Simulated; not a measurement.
```xyz
2
Lattice="0.000 3.532 3.532 3.532 0.000 3.532 3.532 3.532 0.000" Properties=species:S:1:pos:R:3 pbc="T T T" subject="BaTe (Fm-3m): phonons at finite temperature" method="DFT PBE, scalar-relativistic, plane waves, PAW; PAW set soft_1" program="unnamed code" settings_of_one_run="cutoff 420 eV, 4×4×4 k-mesh, fixed occupations, search for lower states off, temperatures (50, 200, 400, 800) K, max frames 96, frequency error target 3 cm⁻¹ or %, atoms in the supercell 16, 2×2×2 supercell, PAW set soft 1" cost="6 runs, 4.5 min in all on 8 threads of Arm Neoverse V2, shared host (the runs of this entry)" notes="The database entry behind the starting cell differs from later determinations by our own check (about 2.5 % short). The program’s warnings: phonon interpolation lacks dipole term. The pressure column includes 0.044 GPa of the lattice at rest on the supercell’s coarser k-mesh; in the Gaussian the ions’ motion adds +0.94 GPa at 800 K, from the supercell’s own modes alone. The cell is held fixed, the 16-atom supercell samples only its own wavevectors, and LO–TO splitting and linewidths are not included; the verdicts are statistical." 50_k="stable; softest mode 39.9 cm⁻¹ (harmonic 40.0); pressure 0.139 GPa" 200_k="stable; softest mode 39.5 cm⁻¹ (harmonic 40.0); pressure 0.306 GPa" 400_k="stable; softest mode 39.1 cm⁻¹ (harmonic 40.0); pressure 0.538 GPa" 800_k="stable; softest mode 38.3 cm⁻¹ (harmonic 40.0); pressure 0.986 GPa"
Ba    0.000    0.000    0.000
Te    3.532    3.532    3.532
```

[Logs are printed without paths, hosts, clocks, repeated set-up lines and the standing remarks that a program may print on its own settings, such as how far it seeks lower states.]

[Hosts, paths, dates, database ids (printed as entryN), source tags and the programs' standing remarks are cut or masked in the printed files.]

[A step with changed settings may run another functional than the one named; its input shows which.]
